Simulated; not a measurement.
# Charge state 0 of Na_i (8-fold void) in NaCl (Fm-3m)

Wanted: the geometry of Na_i (8-fold void) at charge 0 in NaCl (Fm-3m), and the states that it brings. We take a cell of 54 host atoms with 1 Na put in.

Main program and level: unnamed code; plane-wave PAW DFT, PBEsol; relaxation and single points of a defect supercell.

This is a report of a sequence of runs, with most program output left out.

## 1. The structure

The cell holds 55 atoms: 28 Na and 27 Cl. Its edges and angles: a = 11.883 Å, b = 11.883 Å, c = 11.883 Å, α = 60.0°, β = 60.0°, γ = 60.0°. It derives from NaCl (space group Fm-3m). Nearest the centre at fractional (0.250, 0.250, 0.917): Na55 at 0.00 Å, Na25 at 2.43 Å, Cl2 at 2.43 Å, Na19 at 2.43 Å, Na7 at 2.43 Å, Cl12 at 2.43 Å, Cl24 at 2.43 Å, Na29 at 2.43 Å.

Known beforehand: the electronic dielectric constant, 2.56, and the static one, 6.02, from a response run on this crystal (DFPT, PBEsol) at that run's own cell.

The cell's shortest repeat is 11.9 Å.

Spin is on, and the cell's moment is fixed at 1 μB.

## 2. Relaxation, PBEsol

Random displacements of about 0.05 Å break the site symmetry at the start, so that the relaxation can reach a distorted minimum if there is one. Forces are taken at one point at (¼, ¼, ¼). The electron count is odd, so at least one spin is unpaired; this run locks the moment at 1 μB.

File q0_M1.relax/input.yaml:

```yaml
crystal:
  lattice:
    - [0.0, 8.4028819, 8.4028819]
    - [8.4028819, 0.0, 8.4028819]
    - [8.4028819, 8.4028819, 0.0]
  atoms:
    - { symbol: Na, position: [0.0, 0.0, 0.0] }
    - { symbol: Cl, position: [0.16666667, 0.16666667, 0.16666667] }
    - { symbol: Na, position: [0.0, 0.0, 0.33333333] }
    - { symbol: Cl, position: [0.16666667, 0.16666667, 0.5] }
    - { symbol: Na, position: [0.0, 0.0, 0.66666667] }
    - { symbol: Cl, position: [0.16666667, 0.16666667, 0.83333333] }
    - { symbol: Na, position: [0.0, 0.33333333, 0.0] }
    - { symbol: Cl, position: [0.16666667, 0.5, 0.16666667] }
    - { symbol: Na, position: [0.0, 0.33333333, 0.33333333] }
    - { symbol: Cl, position: [0.16666667, 0.5, 0.5] }
    - { symbol: Na, position: [0.0, 0.33333333, 0.66666667] }
    - { symbol: Cl, position: [0.16666667, 0.5, 0.83333333] }
    - { symbol: Na, position: [0.0, 0.66666667, 0.0] }
    - { symbol: Cl, position: [0.16666667, 0.83333333, 0.16666667] }
    - { symbol: Na, position: [0.0, 0.66666667, 0.33333333] }
    - { symbol: Cl, position: [0.16666667, 0.83333333, 0.5] }
    - { symbol: Na, position: [0.0, 0.66666667, 0.66666667] }
    - { symbol: Cl, position: [0.16666667, 0.83333333, 0.83333333] }
    - { symbol: Na, position: [0.33333333, 0.0, 0.0] }
    - { symbol: Cl, position: [0.5, 0.16666667, 0.16666667] }
    - { symbol: Na, position: [0.33333333, 0.0, 0.33333333] }
    - { symbol: Cl, position: [0.5, 0.16666667, 0.5] }
    - { symbol: Na, position: [0.33333333, 0.0, 0.66666667] }
    - { symbol: Cl, position: [0.5, 0.16666667, 0.83333333] }
    - { symbol: Na, position: [0.33333333, 0.33333333, 0.0] }
    - { symbol: Cl, position: [0.5, 0.5, 0.16666667] }
    - { symbol: Na, position: [0.33333333, 0.33333333, 0.33333333] }
    - { symbol: Cl, position: [0.5, 0.5, 0.5] }
    - { symbol: Na, position: [0.33333333, 0.33333333, 0.66666667] }
    - { symbol: Cl, position: [0.5, 0.5, 0.83333333] }
    - { symbol: Na, position: [0.33333333, 0.66666667, 0.0] }
    - { symbol: Cl, position: [0.5, 0.83333333, 0.16666667] }
    - { symbol: Na, position: [0.33333333, 0.66666667, 0.33333333] }
    - { symbol: Cl, position: [0.5, 0.83333333, 0.5] }
    - { symbol: Na, position: [0.33333333, 0.66666667, 0.66666667] }
    - { symbol: Cl, position: [0.5, 0.83333333, 0.83333333] }
    - { symbol: Na, position: [0.66666667, 0.0, 0.0] }
    - { symbol: Cl, position: [0.83333333, 0.16666667, 0.16666667] }
    - { symbol: Na, position: [0.66666667, 0.0, 0.33333333] }
    - { symbol: Cl, position: [0.83333333, 0.16666667, 0.5] }
    - { symbol: Na, position: [0.66666667, 0.0, 0.66666667] }
    - { symbol: Cl, position: [0.83333333, 0.16666667, 0.83333333] }
    - { symbol: Na, position: [0.66666667, 0.33333333, 0.0] }
    - { symbol: Cl, position: [0.83333333, 0.5, 0.16666667] }
    - { symbol: Na, position: [0.66666667, 0.33333333, 0.33333333] }
    - { symbol: Cl, position: [0.83333333, 0.5, 0.5] }
    - { symbol: Na, position: [0.66666667, 0.33333333, 0.66666667] }
    - { symbol: Cl, position: [0.83333333, 0.5, 0.83333333] }
    - { symbol: Na, position: [0.66666667, 0.66666667, 0.0] }
    - { symbol: Cl, position: [0.83333333, 0.83333333, 0.16666667] }
    - { symbol: Na, position: [0.66666667, 0.66666667, 0.33333333] }
    - { symbol: Cl, position: [0.83333333, 0.83333333, 0.5] }
    - { symbol: Na, position: [0.66666667, 0.66666667, 0.66666667] }
    - { symbol: Cl, position: [0.83333333, 0.83333333, 0.83333333] }
    - { symbol: Na, position: [0.25, 0.25, 0.916667] }
  host:
    repeats: [3, 3, 3]
    atoms:
      - { symbol: Na, position: [0.0, 0.0, 0.0] }
      - { symbol: Cl, position: [0.5, 0.5, 0.5] }
basis:
  ecutwfc: 420
  xc_grid: 2
hamiltonian:
  xc: pbesol
  pseudopotentials: { kind: paw, paw: { folder: soft_1 }, xc_functional: pbe }
kpoints:
  mp_grid: { grid: [1, 1, 1], shift: [0.25, 0.25, 0.25] }
magnetization:
  spin_polarized: true
  initial_magnetization: 1
  spin_locking: { lock_magnetization: hard }
scf:
  occupations: { method: fixed }
  max_iter: 80
output:
  forces: true
  charged_corrections:
    epsilon: 2.56
    static_epsilon: 6.02
    defect_position: [0.25, 0.25, 0.916667]
relax:
  f_tol: 0.02
  max_steps: 80
  random_displacement: { amplitude: 0.05, seed: 8463 }
checkpoint:
  write: "../q0_M1.relax.run"
  compress: false
  write_wavefunctions: true
  write_every: 100000
```

On the command line:

```bash
$ dft run input.yaml --threads 4 --pin off --max-ram 7536MiB --backend cpu --events-out ev --progress --plain --runs-dir out
```

Wall time 1.7 min (4 threads of Arm Neoverse V2, shared host); peak memory 3.4 GiB.

The steps of the relaxation:

| step | energy less that of the first step (eV) | largest force component (eV/Å) |
| --- | --- | --- |
| 1 | 0.0000 | 1.0101 |
| 2 | -0.8785 | 0.6069 |
| 3 | -1.3976 | 0.2166 |
| 4 | -1.4995 | 0.0254 |
| 5 | -1.5014 | 0.0022 |

The atoms that moved most (Å, from the sites as typed, ahead of the random displacement, the mean shift of all atoms taken out):

| atom | dx | dy | dz | length |
| --- | --- | --- | --- | --- |
| Na7 | 0.248 | -0.247 | -0.247 | 0.428 |
| Na19 | -0.246 | 0.247 | -0.246 | 0.427 |
| Na29 | -0.246 | -0.245 | 0.248 | 0.426 |
| Na25 | 0.245 | 0.245 | 0.246 | 0.424 |
| Cl6 | -0.052 | -0.052 | -0.053 | 0.091 |
| Cl2 | 0.050 | 0.051 | -0.051 | 0.088 |
| Cl12 | 0.050 | -0.049 | 0.051 | 0.087 |
| Cl24 | -0.049 | 0.049 | 0.050 | 0.086 |

The largest force component ends at 0.0022 eV/Å, within the tolerance of 0.02 eV/Å. The energy fell by 1.50 eV, counted from the randomly displaced start.

Neighbours of Na55 at the end:

| atom | distance (Å) |
| --- | --- |
| Cl6 | 2.513 |
| Cl2 | 2.513 |
| Cl12 | 2.514 |
| Cl24 | 2.514 |
| Na7 | 2.851 |
| Na29 | 2.852 |
| Na19 | 2.852 |
| Na25 | 2.853 |

## 3. Single point

The relaxed structure is kept and the sampling changed to a 2×2×2 shifted mesh. This run also reports how far each state near the gap is spread, and the spin density at the nuclei.

The sampling is now a 2×2×2 shifted mesh.

File q0_M1.point/input.yaml:

```yaml
crystal:
  checkpoint: "../q0_M1.relax.run"
  host: checkpoint
basis:
  ecutwfc: 420
  xc_grid: 2
hamiltonian:
  xc: pbesol
  pseudopotentials: { kind: paw, paw: { folder: soft_1 }, xc_functional: pbe }
kpoints:
  mp_grid: { grid: [2, 2, 2], shift: [0.5, 0.5, 0.5] }
magnetization:
  spin_polarized: true
  initial_magnetization: 1
  spin_locking: { lock_magnetization: hard }
scf:
  occupations: { method: fermi_dirac, width: 0.01 }
  max_iter: 80
output:
  forces: true
  eigenvalues: true
  charged_corrections:
    epsilon: 2.56
    static_epsilon: 6.02
    defect_position: [0.25, 0.25, 0.916667]
  eigenstates: { localisation: true }
  populations: true
  efg: {}
checkpoint:
  read: "../q0_M1.relax.run"
  write: "../q0_M1.point.run"
  compress: false
  write_wavefunctions: false
  write_every: 100000
```

The job ended after 2.5 min (4 threads; peak memory 5.9 GiB; 9.2 min of CPU time).

Under PBEsol at a 2×2×2 shifted mesh the largest force component on this structure is 0.04 eV/Å.

States next to the filling edge at the first k-point, on the run's own zero (eigenstates.tsv). The participation number counts the atoms that a state is spread over, of 55; bands count from 0.

| spin | band | energy (eV) | occupation | participation | largest share on | share |
| --- | --- | --- | --- | --- | --- | --- |
| down | 214 | 1.063 | 1.00 | 17.0 | Cl16 | 0.09 |
| down | 215 | 1.080 | 1.00 | 20.9 | Cl16 | 0.08 |
| down | 216 | 1.118 | 1.00 | 22.4 | Cl54 | 0.10 |
| down | 217 | 1.118 | 1.00 | 22.3 | Cl40 | 0.10 |
| down | 218 | 1.237 | 1.00 | 24.5 | Cl18 | 0.07 |
| down | 219 | 1.237 | 1.00 | 24.5 | Cl4 | 0.07 |
| down | 220 | 6.457 | 0.00 | 51.7 | Na7 | 0.03 |
| down | 221 | 7.668 | 0.00 | 46.5 | Na25 | 0.05 |
| down | 222 | 8.078 | 0.00 | 42.7 | Na55 | 0.06 |
| down | 223 | 8.160 | 0.00 | 34.4 | Na7 | 0.08 |
| down | 224 | 8.161 | 0.00 | 34.5 | Na29 | 0.09 |
| up | 215 | 1.073 | 1.00 | 20.6 | Cl16 | 0.08 |
| up | 216 | 1.111 | 1.00 | 22.3 | Cl54 | 0.10 |
| up | 217 | 1.111 | 1.00 | 22.2 | Cl40 | 0.10 |
| up | 218 | 1.230 | 1.00 | 24.4 | Cl18 | 0.07 |
| up | 219 | 1.230 | 1.00 | 24.4 | Cl4 | 0.07 |
| up | 220 | 6.377 | 1.00 | 50.6 | Na7 | 0.03 |
| up | 221 | 7.584 | 0.00 | 44.2 | Na25 | 0.05 |
| up | 222 | 7.993 | 0.00 | 42.1 | Na55 | 0.06 |
| up | 223 | 8.067 | 0.00 | 31.0 | Na7 | 0.09 |
| up | 224 | 8.069 | 0.00 | 31.1 | Na29 | 0.10 |
| up | 225 | 8.201 | 0.00 | 44.3 | Na25 | 0.07 |

Valence electrons by atom (Löwdin), nearest atoms first, with the excess over far atoms of the same element, which can also hold differences between inequivalent host sites (the log counts sites from 0):

| atom | distance from the centre (Å) | electrons | excess |
| --- | --- | --- | --- |
| Na55 | 0.01 | 8.394 | 0.065 |
| Cl24 | 2.51 | 7.647 | -0.002 |
| Cl12 | 2.51 | 7.647 | -0.002 |
| Cl6 | 2.51 | 7.647 | -0.002 |
| Cl2 | 2.52 | 7.647 | -0.002 |
| Na29 | 2.85 | 8.347 | 0.017 |
| Na25 | 2.85 | 8.349 | 0.019 |
| Na7 | 2.86 | 8.347 | 0.017 |

The atoms' spheres hold 0.31 of the 1 μB, none over 0.02 μB.

Contact couplings A = (2/3) μ0 ge μB gN μN ρs / (2S h), for each element's most abundant magnetic isotope:

| atom | isotope | distance from the centre (Å) | contact spin density (e/Å³) | A (MHz) |
| --- | --- | --- | --- | --- |
| Na55 | 23Na | 0.01 | 0.698 | 122.3 |
| Cl6 | 35Cl | 2.51 | 1.62 | 105.0 |
| Cl2 | 35Cl | 2.52 | 1.56 | 101.3 |
| Cl12 | 35Cl | 2.51 | 1.56 | 101.3 |
| Cl24 | 35Cl | 2.51 | 1.56 | 101.2 |
| Na25 | 23Na | 2.85 | 0.512 | 89.8 |
| Na7 | 23Na | 2.86 | 0.489 | 85.7 |
| Na19 | 23Na | 2.86 | 0.487 | 85.4 |
| Na29 | 23Na | 2.85 | 0.487 | 85.3 |
| Cl8 | 35Cl | 4.70 | 0.786 | 51.1 |

## 4. A variation

The first relaxation is repeated from another random start, with a change in its input.

File q0_M1.try0/input.yaml:

```yaml
crystal:
  lattice:
    - [0.0, 8.4028819, 8.4028819]
    - [8.4028819, 0.0, 8.4028819]
    - [8.4028819, 8.4028819, 0.0]
  atoms:
    - { symbol: Na, position: [0.0, 0.0, 0.0] }
    - { symbol: Cl, position: [0.16666667, 0.16666667, 0.16666667] }
[... 3 atom lines left out ...]
    - { symbol: Cl, position: [0.16666667, 0.16666667, 0.83333333] }
    - { symbol: Na, position: [0.0, 0.33333333, 0.0] }
    - { symbol: Cl, position: [0.16666667, 0.5, 0.16666667] }
    - { symbol: Na, position: [0.0, 0.33333333, 0.33333333] }
[... 2 atom lines left out ...]
    - { symbol: Cl, position: [0.16666667, 0.5, 0.83333333] }
[... 6 atom lines left out ...]
    - { symbol: Na, position: [0.33333333, 0.0, 0.0] }
    - { symbol: Cl, position: [0.5, 0.16666667, 0.16666667] }
[... 3 atom lines left out ...]
    - { symbol: Cl, position: [0.5, 0.16666667, 0.83333333] }
    - { symbol: Na, position: [0.33333333, 0.33333333, 0.0] }
[... 3 atom lines left out ...]
    - { symbol: Na, position: [0.33333333, 0.33333333, 0.66666667] }
[... 25 atom lines left out ...]
    - { symbol: Na, position: [0.25, 0.25, 0.916667] }
  host:
    repeats: [3, 3, 3]
    atoms:
      - { symbol: Na, position: [0.0, 0.0, 0.0] }
      - { symbol: Cl, position: [0.5, 0.5, 0.5] }
basis:
  ecutwfc: 420
  xc_grid: 2
hamiltonian:
  xc: pbesol
  pseudopotentials: { kind: paw, paw: { folder: soft_1 }, xc_functional: pbe }
kpoints:
  mp_grid: { grid: [1, 1, 1], shift: [0.25, 0.25, 0.25] }
magnetization:
  spin_polarized: true
  initial_magnetization: 1
  spin_locking: { lock_magnetization: hard }
scf:
  occupations: { method: fixed }
  max_iter: 80
output:
  forces: true
  charged_corrections:
    epsilon: 2.56
    static_epsilon: 6.02
    defect_position: [0.25, 0.25, 0.916667]
relax:
  f_tol: 0.02
  max_steps: 40
  random_displacement: { amplitude: 0.2, seed: 8562 }
```

The job ended after 1.9 min (4 threads; peak memory 3.2 GiB; 7.5 min of CPU time).

The change under test: another random start. Keys that steer the run, such as step limits, occupations and the start, can differ too, as the input shows.

Step by step:

| step | energy less that of the first step (eV) | largest force component (eV/Å) |
| --- | --- | --- |
| 1 | 0.0000 | 1.3042 |
| 2 | -2.6712 | 0.9901 |
| 3 | -3.6757 | 0.5060 |
| 4 | -3.9903 | 0.1345 |
| 5 | -4.0191 | 0.0073 |
| 6 | -4.0191 | 0.0071 |

The atoms that moved most (Å, from the sites as typed, ahead of the random displacement, the mean shift of all atoms taken out):

| atom | dx | dy | dz | length |
| --- | --- | --- | --- | --- |
| Na19 | -0.253 | 0.245 | -0.250 | 0.432 |
| Na25 | 0.250 | 0.242 | 0.250 | 0.428 |
| Na7 | 0.248 | -0.252 | -0.238 | 0.426 |
| Na29 | -0.243 | -0.244 | 0.238 | 0.418 |
| Cl2 | 0.061 | 0.057 | -0.055 | 0.100 |
| Cl24 | -0.051 | 0.052 | 0.053 | 0.090 |
| Cl6 | -0.053 | -0.051 | -0.044 | 0.086 |
| Cl12 | 0.047 | -0.044 | 0.044 | 0.078 |

With the change (another random start) the relaxation ends 0.000 eV above the first, level with it.

From the caveats of place-levels on the PBEsol run of this state at a 2×2×2 shifted mesh, each cut to its opening words:

- charge 0 (1 μB): a band-filling correction moves a carrier to the host's band edge, which changes its energy by -0.146 eV
- charge 0 (1 μB): its displacements don't fall off away from the defect: farther atoms stand 0.034 Å off the host's places
- charge 0 (1 μB): its moments are held at its close (magnetization.spin_locking), by a field of 0.219 eV a Bohr magneton, and its energy and levels are of the state that this [...]

The relaxation ends 73 meV an atom lower than the displaced start, with a largest force component of 0.0071 eV/Å.

## 5. Results

```yaml
charge: 0
total_moment: 1.00 μB, locked in the input
energy_gained_in_the_first_finished_relaxation_of_this_state_as_set_up: 1.50 eV, from the start as set up
largest_displacement_from_the_places_given_at_the_start: 0.43 Å
neighbours_of_na55: Cl 2.51, Cl 2.51, Cl 2.51, Cl 2.51, Na 2.85, Na 2.85, Na 2.85, Na 2.85 Å
states_at_the_filling_edge: highest filled above lowest empty
```

What this shows: At charge 0 the cell relaxes by 1.50 eV from its start (a figure that depends in part on that start) in its first finished relaxation; after the last one (PBEsol) atoms stand up to 0.43 Å from the places given at the start. place-levels (PBEsol) holds charge 0 at 1 μB, and puts (+1/0) at 5.05 eV (with band filling) and (0/−1) at 5.05 eV (with band filling) above the valence top, with a gap of 5.01 eV. The energy fell by 1.501 eV from the randomly displaced start; against the sites as typed, Na7 ends farthest off, by 0.43 Å, once the mean shift is taken out. Under PBEsol at a 2×2×2 shifted mesh, the highest filled level lies above the lowest empty one, over k-points or spin channels, under a smearing of 0.01 eV. Under PBEsol at a 2×2×2 shifted mesh, the place-levels run that reads this state adds a band-filling term of -0.15 eV, which it does where it finds carriers beyond a band edge of the host. Under PBEsol the spin or a carrier reads as spread out; as far as it is, those hyperfine couplings shrink as the cell grows and aren't those of a centre alone. With the change (another random start) the relaxation ends 0.000 eV above the first, level with it. What this leaves open: PBEsol makes the gap too small and tends to spread out bound carriers.

[Logs are printed without paths, hosts, clocks, repeated set-up lines and the standing remarks that a program may print on its own settings, such as how far it seeks lower states.]

[Hosts, paths, dates, database ids (printed as entryN), source tags and the programs' standing remarks are cut or masked in the printed files.]

[A defect's name tells the site on which it was built; relaxed atoms can leave that site.]

[For some hosts the program warned that the k-mesh of the response run may be too coarse for force constants and the static dielectric constant; such warnings are not shown here.]
